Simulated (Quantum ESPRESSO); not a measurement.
## How MgF2 (P4_2/mnm) screens a charge (Quantum ESPRESSO)

Aim: the relaxed cell of MgF2 (P4_2/mnm) and its electronic and static dielectric tensors, which screen a charged defect from its periodic copies.

Main program and level: Quantum ESPRESSO 7.5; Quantum ESPRESSO plane-wave DFT, PBEsol, GBRV 1.5 PBEsol potentials.

**1. Starting point**

The structure is tetragonal, space group P4_2/mnm (No. 136). Conventional cell: a = 4.615 Å, b = 4.615 Å, c = 3.048 Å, α = 90.00°, β = 90.00°, γ = 90.00°. Nearest to Mg lie 6 F at 1.98 to 1.99 Å. Nearest to F lie 3 Mg at 1.98 to 1.99 Å. Farther neighbours and most contacts between anions are not listed.

**2. Relaxing cell and atoms**

Linear response needs a structure at rest, so cell and atoms are relaxed first, and a last SCF run takes the basis of the final cell.

pw.in reads:

```
&CONTROL
  calculation = 'vc-relax'
  prefix = 'pwscf'
  outdir = './tmp'
  pseudo_dir = './pseudo'
  tprnfor = .true.
  tstress = .true.
  disk_io = 'low'
  nstep = 70
  forc_conv_thr = 0.00019
  etot_conv_thr = 0.0001
/
&SYSTEM
  ibrav = 0
  nat = 6
  ntyp = 2
  ecutwfc = 40
  ecutrho = 324
  nbnd = 28
  occupations = 'fixed'
/
&ELECTRONS
  conv_thr = 6d-09
  electron_maxstep = 100
  mixing_beta = 0.5
/
&IONS
  ion_dynamics = 'bfgs'
/
&CELL
  press_conv_thr = 0.3
/
ATOMIC_SPECIES
Mg    24.3050 mg_pbesol_v1.4.uspp.F.UPF
F     18.9984 f_pbesol_v1.4.uspp.F.UPF
CELL_PARAMETERS angstrom
   4.6151966000    0.0000000000    0.0000000000
   0.0000000000    4.6151966000    0.0000000000
   0.0000000000    0.0000000000    3.0477835000
ATOMIC_POSITIONS crystal
Mg     0.5000000000    0.5000000000    0.5000000000
Mg     0.0000000000    0.0000000000    0.0000000000
F      0.6970798600    0.6970798600    0.0000000000
F      0.8029201400    0.1970798600    0.5000000000
F      0.3029201400    0.3029201400    0.0000000000
F      0.1970798600    0.8029201400    0.5000000000
K_POINTS automatic
6 6 9 0 0 0
```

Started as:

```bash
OMP_NUM_THREADS=1 mpirun -n 8 pw.x -nk 8 -in pw.in > pw.out
```

The log of the run:

```text
[shortened: banners, details of potentials and solvers, and blank lines are left out]
     Message from routine setup:
     using ibrav=0 with symmetry is DISCOURAGED, use correct ibrav instead
     K-points division:     npool     =       8
     G-vector sticks info
     bravais-lattice index     =            0
     lattice parameter (alat)  =       8.7215  a.u.
     unit-cell volume          =     438.0878 (a.u.)^3
     number of atoms/cell      =            6
     number of atomic types    =            2
     number of electrons       =        48.00
     number of Kohn-Sham states=           28
     kinetic-energy cutoff     =      40.0000  Ry
     charge density cutoff     =     324.0000  Ry
     scf convergence threshold =      6.0E-09
     mixing beta               =       0.5000
     number of iterations used =            8  plain     mixing
     energy convergence thresh.=      1.0E-04
     force convergence thresh. =      1.9E-04
     press convergence thresh. =      3.0E-01
     Exchange-correlation= SLA  PW   PSX  PSC
                           (   1   4  10   8   0   0   0)
     nstep                     =           70
     crystal axes: (cart. coord. in units of alat)
               a(1) = (   1.000000   0.000000   0.000000 )
               a(2) = (   0.000000   1.000000   0.000000 )
               a(3) = (   0.000000   0.000000   0.660380 )
     PseudoPot. # 1 for Mg read from file:
     mg_pbesol_v1.4.uspp.F.UPF
     Pseudo is Ultrasoft, Zval = 10.0
[...]
PseudoPot. # 2 for F  read from file:
     f_pbesol_v1.4.uspp.F.UPF
     Pseudo is Ultrasoft, Zval =  7.0
     atomic species   valence    mass     pseudopotential
     Mg               10.00    24.30500     Mg( 1.00)
     F                 7.00    18.99840     F ( 1.00)
     16 Sym. Ops., with inversion, found ( 8 have fractional translation)
     site n.     atom                  positions (alat units)
         1        Mg     tau(   1) = (   0.5000000   0.5000000   0.3301900  )
         2        Mg     tau(   2) = (   0.0000000   0.0000000   0.0000000  )
[...]
number of k points=    50
                       cart. coord. in units 2pi/alat
        k(    1) = (   0.0000000   0.0000000   0.0000000), wk =   0.0061728
        k(    2) = (   0.0000000   0.0000000   0.1682533), wk =   0.0123457
[...]
Dense  grid:    43141 G-vectors     FFT dimensions: (  50,  50,  36)
     Smooth grid:    14955 G-vectors     FFT dimensions: (  36,  36,  24)
     starting charge      47.3995, renormalised to      48.0000
     Self-consistent Calculation
     iteration #  1     ecut=    40.00 Ry     beta= 0.50
     total energy              =    -445.11329137 Ry
     estimated scf accuracy    <       0.38744906 Ry
     iteration #  2     ecut=    40.00 Ry     beta= 0.50
[...]
total energy              =    -445.21274547 Ry
     estimated scf accuracy    <       0.00000002 Ry
     iteration #  8     ecut=    40.00 Ry     beta= 0.50
[...]
k = 0.0000 0.0000 0.0000 (  1883 PWs)   bands (ev):
   -68.2268 -68.2257 -35.2202 -35.2202 -35.1953 -35.1953 -35.1928 -35.1890
   -18.4624 -17.6032 -17.6032 -17.5387  -1.9413  -0.3612   0.0784   0.0784
[...]
k = 0.0000 0.0000 0.1683 (  1895 PWs)   bands (ev):
   -68.2265 -68.2255 -35.2187 -35.2187 -35.1982 -35.1952 -35.1952 -35.1946
   -18.4148 -17.5961 -17.5961 -17.5436  -1.8614  -0.2759   0.1173   0.1173
[...]
[... the bands of further k-points are left out ...]
     highest occupied, lowest unoccupied level (ev):     2.2015    9.1741
!    total energy              =    -445.21274548 Ry
     estimated scf accuracy    <          5.1E-09 Ry
[...]
convergence has been achieved in   8 iterations
     Forces acting on atoms (cartesian axes, Ry/au):
[...]
number of scf cycles    =   1
     number of bfgs steps    =   0
     enthalpy           new  =    -445.2127454810 Ry
     new trust radius        =       0.0081419195 bohr
[...]
new unit-cell volume =    440.35235 a.u.^3 (    65.25349 Ang^3 )
[...]
CELL_PARAMETERS (angstrom)
   4.622616478   0.000000000   0.000000000
   0.000000000   4.622616478   0.000000000
[...]
ATOMIC_POSITIONS (crystal)
Mg               0.5000000000        0.5000000000        0.5000000000
Mg               0.0000000000        0.0000000000        0.0000000000
[...]
Self-consistent Calculation
[...]
k = 0.0000 0.0000 0.0000 (  1883 PWs)   bands (ev):
[...]
k = 0.0000 0.0000 0.1676 (  1895 PWs)   bands (ev):
[...]
[... the bands of further k-points are left out ...]
     highest occupied, lowest unoccupied level (ev):     2.1063    9.0108
!    total energy              =    -445.21289842 Ry
[...]
convergence has been achieved in   6 iterations
     Forces acting on atoms (cartesian axes, Ry/au):
[...]
Total force =     0.001188     Total SCF correction =     0.000004
          total   stress  (Ry/bohr**3)                   (kbar)     P=       -0.49
[...]
number of scf cycles    =   3
     number of bfgs steps    =   2
     enthalpy           old  =    -445.2128645757 Ry
     enthalpy           new  =    -445.2128984183 Ry
     CASE: enthalpy          _new < enthalpy          _old
     new trust radius        =       0.0005407965 bohr
[...]
new unit-cell volume =    442.37550 a.u.^3 (    65.55329 Ang^3 )
[...]
CELL_PARAMETERS (angstrom)
[...]
ATOMIC_POSITIONS (crystal)
[...]
Self-consistent Calculation
[...]
k = 0.0000 0.0000 0.0000 (  1883 PWs)   bands (ev):
[...]
k = 0.0000 0.0000 0.1676 (  1895 PWs)   bands (ev):
[...]
[... the bands of further k-points are left out ...]
     highest occupied, lowest unoccupied level (ev):     2.1093    9.0170
!    total energy              =    -445.21290099 Ry
[...]
convergence has been achieved in   5 iterations
     Forces acting on atoms (cartesian axes, Ry/au):
[...]
Total force =     0.000517     Total SCF correction =     0.000007
          total   stress  (Ry/bohr**3)                   (kbar)     P=        0.01
[...]
bfgs converged in   5 scf cycles and   4 bfgs steps
[...]
End of BFGS Geometry Optimization
     Final enthalpy           =    -445.2129009930 Ry
[...]
new unit-cell volume =    442.34028 a.u.^3 (    65.54807 Ang^3 )
[...]
CELL_PARAMETERS (angstrom)
[...]
ATOMIC_POSITIONS (crystal)
[...]
Self-consistent Calculation
[...]
End of self-consistent calculation
          k = 0.0000 0.0000 0.0000 (  1915 PWs)   bands (ev):
   -68.3603 -68.3594 -35.3523 -35.3523 -35.3278 -35.3278 -35.3250 -35.3214
   -18.5179 -17.6769 -17.6769 -17.6154  -1.9942  -0.4111   0.0116   0.0116
[...]
k = 0.0000 0.0000 0.1676 (  1903 PWs)   bands (ev):
   -68.3601 -68.3591 -35.3508 -35.3508 -35.3302 -35.3277 -35.3277 -35.3268
   -18.4714 -17.6698 -17.6698 -17.6203  -1.9154  -0.3270   0.0502   0.0502
[...]
[... the bands of further k-points are left out ...]
     highest occupied, lowest unoccupied level (ev):     2.1093    9.0171
!    total energy              =    -445.21303855 Ry
[...]
The total energy is the sum of the following terms:
     one-electron contribution =    -281.44717586 Ry
     hartree contribution      =     156.37851155 Ry
     xc contribution           =     -70.60417814 Ry
     ewald contribution        =    -249.54019610 Ry
     convergence has been achieved in   9 iterations
     Forces acting on atoms (cartesian axes, Ry/au):
     atom    1 type  1   force =     0.00000000    0.00000000    0.00000000
     atom    2 type  1   force =     0.00000000    0.00000000    0.00000000
[...]
Total force =     0.000517     Total SCF correction =     0.000000
          total   stress  (Ry/bohr**3)                   (kbar)     P=        0.59
   0.00000354   0.00000000   0.00000000            0.52        0.00        0.00
   0.00000000   0.00000354   0.00000000            0.00        0.52        0.00
[...]
JOB DONE.
```

The job ended after 28 s (8 MPI ranks of Arm Neoverse V2, shared host; peak memory 0.75 GiB; 3.8 min of CPU time).

The volume goes from 64.92 to 65.55 Å³, a change of 1.0 %.

**3. Response to a field and to displacements**

After an SCF run on the relaxed cell, ph.x solves the response to a uniform field (electronic tensor, Born charges) and to each displacement at the zone centre; dynmat.x imposes the sum rule and adds the polar modes' share, which gives the static tensor.

pw.in reads:

```
&CONTROL
  calculation = 'scf'
  prefix = 'pwscf'
  outdir = './tmp'
  pseudo_dir = './pseudo'
  tprnfor = .true.
  disk_io = 'low'
/
&SYSTEM
  ibrav = 0
  nat = 6
  ntyp = 2
  ecutwfc = 40
  ecutrho = 324
  nbnd = 28
  occupations = 'fixed'
/
&ELECTRONS
  conv_thr = 6d-09
  electron_maxstep = 100
  mixing_beta = 0.5
/
ATOMIC_SPECIES
Mg    24.3050 mg_pbesol_v1.4.uspp.F.UPF
F     18.9984 f_pbesol_v1.4.uspp.F.UPF
CELL_PARAMETERS angstrom
   4.6291925151    0.0000000000    0.0000000000
   0.0000000000    4.6291925151    0.0000000000
   0.0000000000    0.0000000000    3.0587870032
ATOMIC_POSITIONS crystal
Mg     0.5000000000    0.5000000000    0.5000000001
Mg     0.0000000000    0.0000000000    0.0000000000
F      0.6968603612    0.6968603612    0.0000000000
F      0.8031396388    0.1968603612    0.5000000001
F      0.3031396388    0.3031396388    0.0000000000
F      0.1968603612    0.8031396388    0.5000000001
K_POINTS automatic
6 6 8 0 0 0
```

ph.in reads:

```
dielectric tensors
&INPUTPH
  prefix = 'pwscf'
  outdir = './tmp'
  tr2_ph = 1d-15
  epsil = .true.
  trans = .true.
  fildyn = 'dyn'
  alpha_mix(1) = 0.5
/
0.0 0.0 0.0
```

dynmat.in reads:

```
&INPUT
  fildyn = 'dyn'
  asr = 'crystal'
  lperm = .true.
/
```

Started as:

```bash
OMP_NUM_THREADS=1 mpirun -n 8 pw.x -nk 8 -in pw.in > pw.out
OMP_NUM_THREADS=1 mpirun -n 8 ph.x -nk 8 -in ph.in > ph.out
OMP_NUM_THREADS=1 dynmat.x -in dynmat.in > dynmat.out
```

The log of the run:

```text
[shortened: banners, details of potentials and solvers, and blank lines are left out]
[banner, memory and clock lines left out]
     ./tmp/pwscf.save/
     IMPORTANT: XC functional enforced from input :
     Exchange-correlation= PBESOL
                           (   1   4  10   8   0   0   0)
     Any further DFT definition will be discarded
     Please, verify this is what you really want
     G-vector sticks info
     Number and degeneracy of irreps per q-point
       N         xq(1)         xq(2)         xq(3)   N irreps
       1   0.000000000   0.000000000   0.000000000      13
        1   1   1   1   2   1   1   1   1   2   2   2   2
     Calculation of q =    0.0000000   0.0000000   0.0000000
     dielectric tensors
     bravais-lattice index     =            0
     lattice parameter (alat)  =       8.7479  a.u.
     unit-cell volume          =     442.3401 (a.u.)^3
     number of atoms/cell      =            6
     number of atomic types    =            2
     kinetic-energy cut-off    =      40.0000  Ry
     charge density cut-off    =     324.0000  Ry
     convergence threshold     =      1.0E-15
     beta                      =       0.5000
     number of iterations used =            4
     Exchange-correlation= PBESOL
                           (   1   4  10   8   0   0   0)
     crystal axes: (cart. coord. in units of alat)
               a(1) = (  1.0000  0.0000  0.0000 )
               a(2) = (  0.0000  1.0000  0.0000 )
               a(3) = (  0.0000  0.0000  0.6608 )
     Atoms inside the unit cell:
     site n.  atom      mass           positions (alat units)
        1  Mg     24.3050   tau(    1) = (    0.50000    0.50000    0.33038  )
        2  Mg     24.3050   tau(    2) = (    0.00000    0.00000    0.00000  )
        3  F      18.9984   tau(    3) = (    0.69686    0.69686    0.00000  )
        4  F      18.9984   tau(    4) = (    0.80314    0.19686    0.33038  )
        5  F      18.9984   tau(    5) = (    0.30314    0.30314    0.00000  )
        6  F      18.9984   tau(    6) = (    0.19686    0.80314    0.33038  )
     Computing dynamical matrix for
                    q = (   0.0000000   0.0000000   0.0000000 )
     17 Sym.Ops. (with q -> -q+G )
     G cutoff =  628.0489  (  43537 G-vectors)     FFT grid: ( 54, 54, 36)
     G cutoff =  310.1476  (  15099 G-vectors)  smooth grid: ( 36, 36, 24)
     number of k points=    50
                       cart. coord. in units 2pi/alat
        k(    1) = (   0.0000000   0.0000000   0.0000000), wk =   0.0069444
[... left out ...]
     PseudoPot. # 1 for Mg read from file:
     mg_pbesol_v1.4.uspp.F.UPF
     Pseudo is Ultrasoft, Zval = 10.0
[...]
PseudoPot. # 2 for F  read from file:
     f_pbesol_v1.4.uspp.F.UPF
     Pseudo is Ultrasoft, Zval =  7.0
     Mode symmetry, D_4h(4/mmm) point group:
     Electric field:
     Dielectric constant
     Born effective charges as d Force / d E
     Atomic displacements:
     There are   13 irreducible representations
     Representation     1      1 modes -  To be done
     Representation     2      1 modes -  To be done
     Representation     3      1 modes -  To be done
     Representation     4      1 modes -  To be done
[... left out ...]
      E*z (        0.00000        0.00000        2.06957 )
           atom    2  Mg    Mean Z*:        2.00606
      E*x (        1.97430        0.04380        0.00000 )
      E*y (        0.04380        1.97430       -0.00000 )
      E*z (        0.00000        0.00000        2.06957 )
           atom    3  F     Mean Z*:       -1.00303
      E*x (       -0.98715       -0.20987        0.00000 )
      E*y (       -0.20987       -0.98715       -0.00000 )
      E*z (       -0.00000        0.00000       -1.03478 )
           atom    4  F     Mean Z*:       -1.00303
      E*x (       -0.98715        0.20987        0.00000 )
      E*y (        0.20987       -0.98715        0.00000 )
      E*z (       -0.00000        0.00000       -1.03478 )
           atom    5  F     Mean Z*:       -1.00303
      E*x (       -0.98715       -0.20987       -0.00000 )
      E*y (       -0.20987       -0.98715        0.00000 )
      E*z (       -0.00000        0.00000       -1.03478 )
           atom    6  F     Mean Z*:       -1.00303
      E*x (       -0.98715        0.20987        0.00000 )
      E*y (        0.20987       -0.98715        0.00000 )
      E*z (       -0.00000       -0.00000       -1.03478 )
     Representation #   1 mode #   1
     Self-consistent Calculation
[... left out ...]
     Self-consistent Calculation
[... left out ...]
     Self-consistent Calculation
[... left out ...]
     Self-consistent Calculation
[... left out ...]
          Dielectric constant in cartesian axis
          (       2.020340133       0.000000000       0.000000000 )
          (       0.000000000       2.020340133       0.000000000 )
          (       0.000000000       0.000000000       2.059873065 )
[... left out ...]
     freq (    1) =      -0.872400 [THz] =     -29.100138 [cm-1]
     freq (    2) =      -0.872400 [THz] =     -29.100138 [cm-1]
     freq (    3) =      -0.834295 [THz] =     -27.829079 [cm-1]
     freq (    4) =       2.388396 [THz] =      79.668315 [cm-1]
     freq (    5) =       5.915229 [THz] =     197.310804 [cm-1]
     freq (    6) =       6.987822 [THz] =     233.088668 [cm-1]
     freq (    7) =       6.987822 [THz] =     233.088668 [cm-1]
     freq (    8) =       8.598972 [THz] =     286.830820 [cm-1]
     freq (    9) =       8.598972 [THz] =     286.830820 [cm-1]
     freq (   10) =       8.605402 [THz] =     287.045324 [cm-1]
     freq (   11) =      11.855660 [THz] =     395.462252 [cm-1]
     freq (   12) =      11.993271 [THz] =     400.052453 [cm-1]
     freq (   13) =      12.158657 [THz] =     405.569131 [cm-1]
     freq (   14) =      12.158657 [THz] =     405.569131 [cm-1]
     freq (   15) =      12.562566 [THz] =     419.042080 [cm-1]
     freq (   16) =      13.416203 [THz] =     447.516348 [cm-1]
     freq (   17) =      13.416203 [THz] =     447.516348 [cm-1]
     freq (   18) =      15.092835 [THz] =     503.442784 [cm-1]
[... left out ...]
     freq (   1-   2) =        -29.1  [cm-1]   --> E_u  X_5' M_5'  I
     freq (   3-   3) =        -27.8  [cm-1]   --> A_2u X_4' M_4'  I
     freq (   4-   4) =         79.7  [cm-1]   --> B_1g X_2  M_2   R
     freq (   5-   5) =        197.3  [cm-1]   --> B_1u X_2' M_2'
     freq (   6-   7) =        233.1  [cm-1]   --> E_u  X_5' M_5'  I
     freq (   8-   9) =        286.8  [cm-1]   --> E_g  X_5  M_5   R
     freq (  10-  10) =        287.0  [cm-1]   --> A_2g X_4  M_4
     freq (  11-  11) =        395.5  [cm-1]   --> A_2u X_4' M_4'  I
     freq (  12-  12) =        400.1  [cm-1]   --> A_1g X_1  M_1   R
     freq (  13-  14) =        405.6  [cm-1]   --> E_u  X_5' M_5'  I
     freq (  15-  15) =        419.0  [cm-1]   --> B_1u X_2' M_2'
     freq (  16-  17) =        447.5  [cm-1]   --> E_u  X_5' M_5'  I
     freq (  18-  18) =        503.4  [cm-1]   --> B_2g X_3  M_3   R
```

Wall time 6.7 min (8 MPI ranks); peak memory 0.86 GiB; 54 min of CPU time.

dynmat.x ends with

```
# mode   [cm-1]    [THz]      IR
    1     -0.00   -0.0000    0.0000
    2     -0.00   -0.0000    0.0000
    3      0.00    0.0000    0.0000
    4     79.67    2.3884    0.0000
    5    197.31    5.9152    0.0000
    6    233.00    6.9852    3.7716
    7    233.00    6.9852    3.7716
    8    286.83    8.5990    0.0000
    9    286.83    8.5990    0.0000
   10    287.05    8.6054    0.0000
   11    395.35   11.8524   13.3326
   12    400.05   11.9933    0.0000
   13    405.56   12.1584    0.7694
   14    405.56   12.1584    0.7694
   15    419.04   12.5626    0.0000
   16    447.47   13.4149    7.8100
   17    447.47   13.4149    7.8100
   18    503.44   15.0928    0.0000

Electronic dielectric permittivity tensor (relative, adimensional)
         2.020340    0.000000    0.000000
         0.000000    2.020340    0.000000
         0.000000    0.000000    2.059873

 ... with zone-center polar mode contributions
         5.702160    0.000000   -0.000000
         0.000000    5.702160    0.000000
        -0.000000    0.000000    4.835331
```

Electronic dielectric tensor:

```
2.02 0.00 0.00
0.00 2.02 0.00
0.00 0.00 2.06
```

Static dielectric tensor:

```
5.70 0.00 0.00
0.00 5.70 0.00
0.00 0.00 4.84
```

Optical modes at the zone centre without the long-range field (cm⁻¹): 80, 197, 233, 233, 287, 287, 287, 395, 400, 406, 406, 419, 447, 447, 503.

**4. Summary of results**

| Property | Result |
| --- | --- |
| electronic dielectric constant, mean | 2.03 |
| static dielectric constant, mean | 5.41 |
| lowest optical mode | 80 cm⁻¹ |
| highest optical mode without the long-range field | 503 cm⁻¹ |

In words: The electrons alone screen by 2.03 on average and the ions raise this to 5.41, so the ions give 62 % of the static constant. The static tensor is anisotropic, from 4.84 to 5.70. All optical modes are real, so the cell is stable against zone-centre distortions; other wavevectors weren't tested. Before the sum rule the lowest modes stood at -29 cm⁻¹, a measure of the numerical error of soft modes. A semilocal functional tends to give too large an electronic constant, the mesh wasn't converged for it, and all is harmonic and at 0 K.

[Logs are printed without paths, hosts, clocks, repeated set-up lines and the standing remarks that a program may print on its own settings, such as how far it seeks lower states.]

[Hosts, paths, dates, database ids (printed as entryN), source tags and the programs' standing remarks are cut or masked in the printed files.]
